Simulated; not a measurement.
**BAs under biaxial strain, [111] free**

How do the gap, the valleys and the masses of BAs change in a film strained to its substrate, grown along [111]? The cell was relaxed beforehand at this level; its volume lies 0.3 % over that of the starting entry.

Calculated with an electronic-structure code; DFT r2SCAN, spin-orbit coupling, plane waves, PAW; PAW set soft_1.

Most raw output is cut from this account.

### Step 1. The structure

The structure is cubic, space group F-43m (No. 216). Conventional cell: a = 4.782 Å, b = 4.782 Å, c = 4.782 Å, α = 90.00°, β = 90.00°, γ = 90.00°. Nearest to B lie 4 As at 2.07 Å. Nearest to As lie 4 B at 2.07 Å. Farther neighbours are not listed.

### Step 2. Tighter thresholds

The runs that follow take small differences, which need a base closer to rest than an ordinary relaxation gives.

The input, input.yaml:

```yaml
crystal:
  lattice:
    - [0.0, 2.3912138753, 2.3912138753]
    - [2.3912138753, 0.0, 2.3912138753]
    - [2.3912138753, 2.3912138753, 0.0]
  atoms:
    - { symbol: B, position: [0.0, 0.0, 0.0] }
    - { symbol: As, position: [0.75, 0.75, 0.75] }
kpoints:
  mp_grid: { grid: [8, 8, 8] }
hamiltonian:
  xc: r2scan
  pseudopotentials: { kind: paw_fr, paw: { folder: soft_1 } }
scf:
  occupations: { method: fixed }
output:
  forces: true
  stress: true
  eigenvalues: true
magnetization:
  noncollinear: true
  spin_orbit: true
relax:
  adjacent_minimum: "off"
  f_tol: 0.001
  max_steps: 60
  cell: { stress_tol: 0.01 }
```

On the command line:

```console
dft run input.yaml --threads 4 --pin off --max-ram 9216MiB --backend cpu --events-out ev --progress --plain --runs-dir out
```

The job ended after 25 s (4 threads of Intel Xeon at 2.50GHz (Skylake/Cascade Lake), shared host; peak memory 0.54 GiB; 58 s of CPU time).

Little changed from the start: no atom moved by 0.005 Å and no cell edge by 0.1 %.

Numbers from this step:

- free energy: -5018.3436 eV
- pressure: 0.001100 GPa
- energy per atom: -2509.1718 eV
- volume per atom: 13.67 Å³/atom
- VBM k: 0, 0, 0
- CBM k: 0, 0.375, 0.375
- gap on the ground-state mesh: 1.318 eV
- direct gap on the ground-state mesh: 3.237 eV

### Step 3. Cell, strain +0 %

A self-consistent run at this geometry gives its density, potential and energy.

The unstrained member of the series.

Edit input.yaml of step 2 so:

```diff
@@ -14,3 +14,3 @@
 scf:
-  occupations: { method: fixed }
+  occupations: { method: gaussian, width: 0.02 }
 output:
@@ -22,6 +22 @@
   spin_orbit: true
-relax:
-  adjacent_minimum: "off"
-  f_tol: 0.001
-  max_steps: 60
-  cell: { stress_tol: 0.01 }
```

It took 13 s on 4 threads; peak memory 0.52 GiB; 28 s of CPU time.

The pressure is 0.00 GPa.

The run ends at a pressure of 0.00 GPa.

### Step 4. Band edges, strain +0 %

The curvature is taken from levels at small steps around each extremum, in 13 directions and at two step lengths.

input.yaml, the sections that differ from step 3:

```yaml
scf:
  occupations: { method: gaussian, width: 0.01 }
  n_extra_bands: 16
output:
  eigenvalues: true
  eigenstates:
    kpoints:
      - [0.0, 0.3965997, 0.3965997]
      - [0.0, 0.399644288, 0.399644288]
      - [0.003044588, 0.3965997, 0.399644288]
      - [0.003044588, 0.399644288, 0.3965997]
      - [0.002152849, 0.398752549, 0.400905398]
      - [-0.002152849, 0.398752549, 0.3965997]
      - [0.002152849, 0.400905398, 0.398752549]
      - [-0.002152849, 0.3965997, 0.398752549]
      [... 98 more points cut here ...]
checkpoint:
  read: start.run
  write: ck
  compress: false
  write_wavefunctions: false
  write_every: 100000
# crystal, kpoints, hamiltonian, magnetization: as in step 3
```

Elapsed: 25 s, on 4 threads; peak memory 0.52 GiB; 72 s of CPU time.

Principal masses from central differences at 0.008 and 0.03 1/Å; none where several bands meet, where no mass tensor could be fitted or where the gap at the point is too small for a parabola. Band extrema:

| band | point | k1 | k2 | k3 | valleys in the zone | degeneracy | E - E_VBM (eV) | direct gap there (eV) | m1 (m_e) | m2 (m_e) | m3 (m_e) | DOS mass of one valley (m_e) | conductivity mass (m_e) | non-parabolicity (1/eV) |
| --- | --- | --- | --- | --- | --- | --- | --- | --- | --- | --- | --- | --- | --- | --- |
| conduction | Γ-X | 0 | 0.3966 | 0.3966 | 6 | 2 | 1.306 | 5.354 | 0.209 | 0.209 | 1.07 | 0.359 | 0.285 | - |
| valence | Γ | 0 | 0 | 0 | 1 | 4 | 0 | 3.237 | - | - | - | - | - | - |

The gap is 1.306 eV.

### Step 5. Cell, strain -0.5 %

The strain in the plane is imposed. The free axis is adjusted in a few runs until its stress vanishes, with the ions relaxed where symmetry leaves them free; the last run is shown.

input.yaml, the sections that differ from step 4:

```yaml
crystal:
  lattice:
    - [0.0096558551, 2.388913661, 2.388913661]
    - [2.388913661, 0.0096558551, 2.388913661]
    - [2.388913661, 2.388913661, 0.0096558551]
  atoms:
    - { symbol: B, position: [0.0, 0.0, 0.0] }
    - { symbol: As, position: [0.75, 0.75, 0.75] }
scf:
  occupations: { method: gaussian, width: 0.02 }
output:
  forces: true
  stress: true
  eigenvalues: true
relax:
  adjacent_minimum: "off"
  f_tol: 0.001
  max_steps: 60
# kpoints, hamiltonian, magnetization: as in step 4
# checkpoint: removed
```

It took 79 s on 4 threads; peak memory 0.6 GiB.

No atom moved by 0.005 Å in the relaxation.

With a free strain of +0.11 %, built into this cell, the stress on the free axis is gone.

### Step 6. Band edges, strain -0.5 %

The input, input.yaml:

```yaml
crystal:
  lattice:
    - [0.0096558551, 2.388913661, 2.388913661]
    - [2.388913661, 0.0096558551, 2.388913661]
    - [2.388913661, 2.388913661, 0.0096558551]
  atoms:
    - { symbol: B, position: [-0.0001669883, -0.0001669883, -0.0001669883] }
    - { symbol: As, position: [0.7501669883, 0.7501669883, 0.7501669883] }
kpoints:
  mp_grid: { grid: [8, 8, 8] }
hamiltonian:
  xc: r2scan
  pseudopotentials: { kind: paw_fr, paw: { folder: soft_1 } }
scf:
  occupations: { method: gaussian, width: 0.01 }
  n_extra_bands: 16
output:
  eigenvalues: true
  eigenstates:
    kpoints:
      - [-0.000412346, 0.397557226, 0.397557226]
      - [-0.000400052, 0.400598885, 0.400598885]
      - [0.002629313, 0.39756952, 0.400598885]
      - [0.002629313, 0.400598885, 0.39756952]
      - [0.001747125, 0.399716697, 0.401858782]
      - [-0.002554431, 0.39969931, 0.397557226]
      - [0.001747125, 0.401858782, 0.399716697]
      - [-0.002554431, 0.397557226, 0.39969931]
      [... 98 more points cut here ...]
magnetization:
  noncollinear: true
  spin_orbit: true
checkpoint:
  read: start.run
  write: ck
  compress: false
  write_wavefunctions: false
  write_every: 100000
```

It took 31 s on 4 threads; peak memory 0.58 GiB; 99 s of CPU time.

Principal masses from central differences at 0.008 and 0.03 1/Å; none where several bands meet, where no mass tensor could be fitted or where the gap at the point is too small for a parabola; none for the valence maximum, since another band lies close below it and the curvature changes within a few kT or between the two step lengths. Band extrema:

| band | point | k1 | k2 | k3 | valleys in the zone | degeneracy | E - E_VBM (eV) | direct gap there (eV) | m1 (m_e) | m2 (m_e) | m3 (m_e) | DOS mass of one valley (m_e) | conductivity mass (m_e) | non-parabolicity (1/eV) |
| --- | --- | --- | --- | --- | --- | --- | --- | --- | --- | --- | --- | --- | --- | --- |
| conduction | Γ-X | -4.00e-4 | 0.3976 | 0.3976 | 6 | 2 | 1.279 | 5.378 | 0.198 | 0.219 | 1.07 | 0.36 | 0.285 | - |
| valence | Γ | 0 | 0 | 0 | 1 | 2 | 0 | 3.216 | - | - | - | - | - | - |

The gap is 1.279 eV, -27 meV against the first member of the series.

### Step 7. Cell, strain +0.5 %

input.yaml, the sections that differ from step 6:

```yaml
crystal:
  lattice:
    - [-0.0096558551, 2.3935140896, 2.3935140896]
    - [2.3935140896, -0.0096558551, 2.3935140896]
    - [2.3935140896, 2.3935140896, -0.0096558551]
  atoms:
    - { symbol: B, position: [0.0, 0.0, 0.0] }
    - { symbol: As, position: [0.75, 0.75, 0.75] }
scf:
  occupations: { method: gaussian, width: 0.02 }
output:
  forces: true
  stress: true
  eigenvalues: true
relax:
  adjacent_minimum: "off"
  f_tol: 0.001
  max_steps: 60
# kpoints, hamiltonian, magnetization: as in step 6
# checkpoint: removed
```

Elapsed: 63 s, on 4 threads; peak memory 0.61 GiB; 3.1 min of CPU time.

Hardly anything moved in the relaxation; the energy changed by under 0.2 meV an atom.

With a free strain of -0.11 %, built into this cell, the stress on the free axis is gone.

### Step 8. Band edges, strain +0.5 %

The input, input.yaml:

```yaml
crystal:
  lattice:
    - [-0.0096558551, 2.3935140896, 2.3935140896]
    - [2.3935140896, -0.0096558551, 2.3935140896]
    - [2.3935140896, 2.3935140896, -0.0096558551]
  atoms:
    - { symbol: B, position: [0.0001594938, 0.0001594938, 0.0001594938] }
    - { symbol: As, position: [0.7498405062, 0.7498405062, 0.7498405062] }
kpoints:
  mp_grid: { grid: [8, 8, 8] }
hamiltonian:
  xc: r2scan
  pseudopotentials: { kind: paw_fr, paw: { folder: soft_1 } }
scf:
  occupations: { method: gaussian, width: 0.01 }
  n_extra_bands: 16
output:
  eigenvalues: true
  eigenstates:
    kpoints:
      - [0.000356591, 0.397172481, 0.397172481]
      - [0.000344297, 0.400219998, 0.400219998]
      - [0.003404108, 0.397160187, 0.400219998]
      - [0.003404108, 0.400219998, 0.397160187]
      - [0.002502818, 0.399318708, 0.401482321]
      - [-0.001807022, 0.399336094, 0.397172481]
      - [0.002502818, 0.401482321, 0.399318708]
      - [-0.001807022, 0.397172481, 0.399336094]
      [... 98 more points cut here ...]
magnetization:
  noncollinear: true
  spin_orbit: true
checkpoint:
  read: start.run
  write: ck
  compress: false
  write_wavefunctions: false
  write_every: 100000
```

Run time: 32 s. Hardware: 4 threads; peak memory 0.6 GiB.

Principal masses from central differences at 0.008 and 0.03 1/Å; none where several bands meet, where no mass tensor could be fitted or where the gap at the point is too small for a parabola; none for the valence maximum, since another band lies close below it and the curvature changes within a few kT or between the two step lengths. Band extrema:

| band | point | k1 | k2 | k3 | valleys in the zone | degeneracy | E - E_VBM (eV) | direct gap there (eV) | m1 (m_e) | m2 (m_e) | m3 (m_e) | DOS mass of one valley (m_e) | conductivity mass (m_e) | non-parabolicity (1/eV) |
| --- | --- | --- | --- | --- | --- | --- | --- | --- | --- | --- | --- | --- | --- | --- |
| conduction | Γ-X | 4.00e-4 | 0.3972 | 0.3972 | 6 | 2 | 1.297 | 5.319 | 0.2 | 0.22 | 1.07 | 0.361 | 0.286 | - |
| valence | Γ | 0 | 0 | 0 | 1 | 2 | 0 | 3.203 | - | - | - | - | - | - |

The gap is 1.297 eV, -9 meV against the first member of the series.

### Step 9. Cell, strain -1 %

input.yaml, the sections that differ from step 8:

```yaml
crystal:
  lattice:
    - [0.0193117102, 2.3866134467, 2.3866134467]
    - [2.3866134467, 0.0193117102, 2.3866134467]
    - [2.3866134467, 2.3866134467, 0.0193117102]
  atoms:
    - { symbol: B, position: [0.0, 0.0, 0.0] }
    - { symbol: As, position: [0.75, 0.75, 0.75] }
scf:
  occupations: { method: gaussian, width: 0.02 }
output:
  forces: true
  stress: true
  eigenvalues: true
relax:
  adjacent_minimum: "off"
  f_tol: 0.001
  max_steps: 60
# kpoints, hamiltonian, magnetization: as in step 8
# checkpoint: removed
```

It took 82 s on 4 threads; peak memory 0.59 GiB.

No atom moved by 0.005 Å in the relaxation.

With a free strain of +0.21 %, built into this cell, the stress on the free axis is gone.

### Step 10. Band edges, strain -1 %

The input, input.yaml:

```yaml
crystal:
  lattice:
    - [0.0193117102, 2.3866134467, 2.3866134467]
    - [2.3866134467, 0.0193117102, 2.3866134467]
    - [2.3866134467, 2.3866134467, 0.0193117102]
  atoms:
    - { symbol: B, position: [-0.0003417778, -0.0003417778, -0.0003417778] }
    - { symbol: As, position: [0.7503417778, 0.7503417778, 0.7503417778] }
kpoints:
  mp_grid: { grid: [8, 8, 8] }
hamiltonian:
  xc: r2scan
  pseudopotentials: { kind: paw_fr, paw: { folder: soft_1 } }
scf:
  occupations: { method: gaussian, width: 0.01 }
  n_extra_bands: 16
output:
  eigenvalues: true
  eigenstates:
    kpoints:
      - [-0.000862997, 0.398959366, 0.398959366]
      - [-0.000838408, 0.401998097, 0.401998097]
      - [0.002175734, 0.398983955, 0.401998097]
      - [0.002175734, 0.401998097, 0.398983955]
      - [0.001303097, 0.40112546, 0.40325678]
      - [-0.002994317, 0.401090687, 0.398959366]
      - [0.001303097, 0.40325678, 0.40112546]
      - [-0.002994317, 0.398959366, 0.401090687]
      [... 98 more points cut here ...]
magnetization:
  noncollinear: true
  spin_orbit: true
checkpoint:
  read: start.run
  write: ck
  compress: false
  write_wavefunctions: false
  write_every: 100000
```

The job ended after 31 s (4 threads; peak memory 0.59 GiB).

Principal masses from central differences at 0.008 and 0.03 1/Å; none where several bands meet, where no mass tensor could be fitted or where the gap at the point is too small for a parabola. Band extrema:

| band | point | k1 | k2 | k3 | valleys in the zone | degeneracy | E - E_VBM (eV) | direct gap there (eV) | m1 (m_e) | m2 (m_e) | m3 (m_e) | DOS mass of one valley (m_e) | conductivity mass (m_e) | non-parabolicity (1/eV) |
| --- | --- | --- | --- | --- | --- | --- | --- | --- | --- | --- | --- | --- | --- | --- |
| conduction | Γ-X | -9.00e-4 | 0.399 | 0.399 | 6 | 2 | 1.248 | 5.391 | 0.189 | 0.232 | 1.1 | 0.364 | 0.285 | - |
| valence | Γ | 0 | 0 | 0 | 1 | 2 | 0 | 3.162 | 0.169 | 0.169 | 0.538 | 0.249 | 0.22 | - |

The gap is 1.248 eV, -59 meV against the first member of the series.

### Step 11. Cell, strain +1 %

input.yaml, the sections that differ from step 10:

```yaml
crystal:
  lattice:
    - [-0.0191525547, 2.3959734594, 2.3959734594]
    - [2.3959734594, -0.0191525547, 2.3959734594]
    - [2.3959734594, 2.3959734594, -0.0191525547]
  atoms:
    - { symbol: B, position: [0.0, 0.0, 0.0] }
    - { symbol: As, position: [0.75, 0.75, 0.75] }
scf:
  occupations: { method: gaussian, width: 0.02 }
output:
  forces: true
  stress: true
  eigenvalues: true
relax:
  adjacent_minimum: "off"
  f_tol: 0.001
  max_steps: 60
# kpoints, hamiltonian, magnetization: as in step 10
# checkpoint: removed
```

Run time: 80 s. Hardware: 4 threads; peak memory 0.6 GiB.

With a free strain of -0.20 %, built into this cell, the stress on the free axis is gone.

### Step 12. Band edges, strain +1 %

The input, input.yaml:

```yaml
crystal:
  lattice:
    - [-0.0191525547, 2.3959734594, 2.3959734594]
    - [2.3959734594, -0.0191525547, 2.3959734594]
    - [2.3959734594, 2.3959734594, -0.0191525547]
  atoms:
    - { symbol: B, position: [0.0003089551, 0.0003089551, 0.0003089551] }
    - { symbol: As, position: [0.7496910449, 0.7496910449, 0.7496910449] }
kpoints:
  mp_grid: { grid: [8, 8, 8] }
hamiltonian:
  xc: r2scan
  pseudopotentials: { kind: paw_fr, paw: { folder: soft_1 } }
scf:
  occupations: { method: gaussian, width: 0.01 }
  n_extra_bands: 16
output:
  eigenvalues: true
  eigenstates:
    kpoints:
      - [0.000634139, 0.398050857, 0.398050857]
      - [0.000609753, 0.401101506, 0.401101506]
      - [0.003684787, 0.398026472, 0.401101506]
      - [0.003684787, 0.401101506, 0.398026472]
      - [0.002774029, 0.400190748, 0.402365125]
      - [-0.001540239, 0.400225235, 0.398050857]
      - [0.002774029, 0.402365125, 0.400190748]
      - [-0.001540239, 0.398050857, 0.400225235]
      [... 98 more points cut here ...]
magnetization:
  noncollinear: true
  spin_orbit: true
checkpoint:
  read: start.run
  write: ck
  compress: false
  write_wavefunctions: false
  write_every: 100000
```

Wall time 28 s (4 threads); peak memory 0.6 GiB; 96 s of CPU time.

Principal masses from central differences at 0.008 and 0.03 1/Å; none where several bands meet, where no mass tensor could be fitted or where the gap at the point is too small for a parabola. Band extrema:

| band | point | k1 | k2 | k3 | valleys in the zone | degeneracy | E - E_VBM (eV) | direct gap there (eV) | m1 (m_e) | m2 (m_e) | m3 (m_e) | DOS mass of one valley (m_e) | conductivity mass (m_e) | non-parabolicity (1/eV) |
| --- | --- | --- | --- | --- | --- | --- | --- | --- | --- | --- | --- | --- | --- | --- |
| conduction | Γ-X | 6.00e-4 | 0.3981 | 0.3981 | 6 | 2 | 1.285 | 5.274 | 0.192 | 0.232 | 1.09 | 0.365 | 0.288 | - |
| valence | Γ | 0 | 0 | 0 | 1 | 2 | 0 | 3.157 | 0.125 | 0.35 | 0.35 | 0.248 | 0.219 | - |

The gap is 1.285 eV, -21 meV against the first member of the series.

### Step 13. Cell, strain -1.5 %

input.yaml, the sections that differ from step 12:

```yaml
crystal:
  lattice:
    - [0.0290021114, 2.3843477786, 2.3843477786]
    - [2.3843477786, 0.0290021114, 2.3843477786]
    - [2.3843477786, 2.3843477786, 0.0290021114]
  atoms:
    - { symbol: B, position: [0.0, 0.0, 0.0] }
    - { symbol: As, position: [0.75, 0.75, 0.75] }
scf:
  occupations: { method: gaussian, width: 0.02 }
output:
  forces: true
  stress: true
  eigenvalues: true
relax:
  adjacent_minimum: "off"
  f_tol: 0.001
  max_steps: 60
# kpoints, hamiltonian, magnetization: as in step 12
# checkpoint: removed
```

It took 61 s on 4 threads; peak memory 0.6 GiB; 3.3 min of CPU time.

With a free strain of +0.32 %, built into this cell, the stress on the free axis is gone.

### Step 14. Band edges, strain -1.5 %

The input, input.yaml:

```yaml
crystal:
  lattice:
    - [0.0290021114, 2.3843477786, 2.3843477786]
    - [2.3843477786, 0.0290021114, 2.3843477786]
    - [2.3843477786, 2.3843477786, 0.0290021114]
  atoms:
    - { symbol: B, position: [-0.0005252079, -0.0005252079, -0.0005252079] }
    - { symbol: As, position: [0.7505252079, 0.7505252079, 0.7505252079] }
kpoints:
  mp_grid: { grid: [8, 8, 8] }
hamiltonian:
  xc: r2scan
  pseudopotentials: { kind: paw_fr, paw: { folder: soft_1 } }
scf:
  occupations: { method: gaussian, width: 0.01 }
  n_extra_bands: 16
output:
  eigenvalues: true
  eigenstates:
    kpoints:
      - [-0.001449516, 0.400963985, 0.400963985]
      - [-0.001412589, 0.403999831, 0.403999831]
      - [0.00158633, 0.401000912, 0.403999831]
      - [0.00158633, 0.403999831, 0.401000912]
      - [0.000723262, 0.403136764, 0.40525732]
      - [-0.003570072, 0.403084541, 0.400963985]
      - [0.000723262, 0.40525732, 0.403136764]
      - [-0.003570072, 0.400963985, 0.403084541]
      [... 98 more points cut here ...]
magnetization:
  noncollinear: true
  spin_orbit: true
checkpoint:
  read: start.run
  write: ck
  compress: false
  write_wavefunctions: false
  write_every: 100000
```

Run time: 29 s. Hardware: 4 threads; peak memory 0.59 GiB.

Principal masses from central differences at 0.008 and 0.03 1/Å; none where several bands meet, where no mass tensor could be fitted or where the gap at the point is too small for a parabola. Band extrema:

| band | point | k1 | k2 | k3 | valleys in the zone | degeneracy | E - E_VBM (eV) | direct gap there (eV) | m1 (m_e) | m2 (m_e) | m3 (m_e) | DOS mass of one valley (m_e) | conductivity mass (m_e) | non-parabolicity (1/eV) |
| --- | --- | --- | --- | --- | --- | --- | --- | --- | --- | --- | --- | --- | --- | --- |
| conduction | Γ-X | -0.0014 | 0.401 | 0.401 | 6 | 2 | 1.21 | 5.396 | 0.18 | 0.248 | 1.14 | 0.371 | 0.287 | - |
| valence | Γ | 0 | 0 | 0 | 1 | 2 | 0 | 3.084 | 0.17 | 0.17 | 0.542 | 0.251 | 0.221 | - |

The gap is 1.210 eV, -96 meV against the first member of the series.

(Part 1 of 2 ends here.)

[Launcher and loader lines and one remark on files are left out of these logs.]

[Logs are printed without paths, hosts, clocks, repeated set-up lines and the standing remarks that a program may print on its own settings, such as how far it seeks lower states.]

[Hosts, paths, dates, database ids (printed as entryN), source tags and the programs' standing remarks are cut or masked in the printed files.]
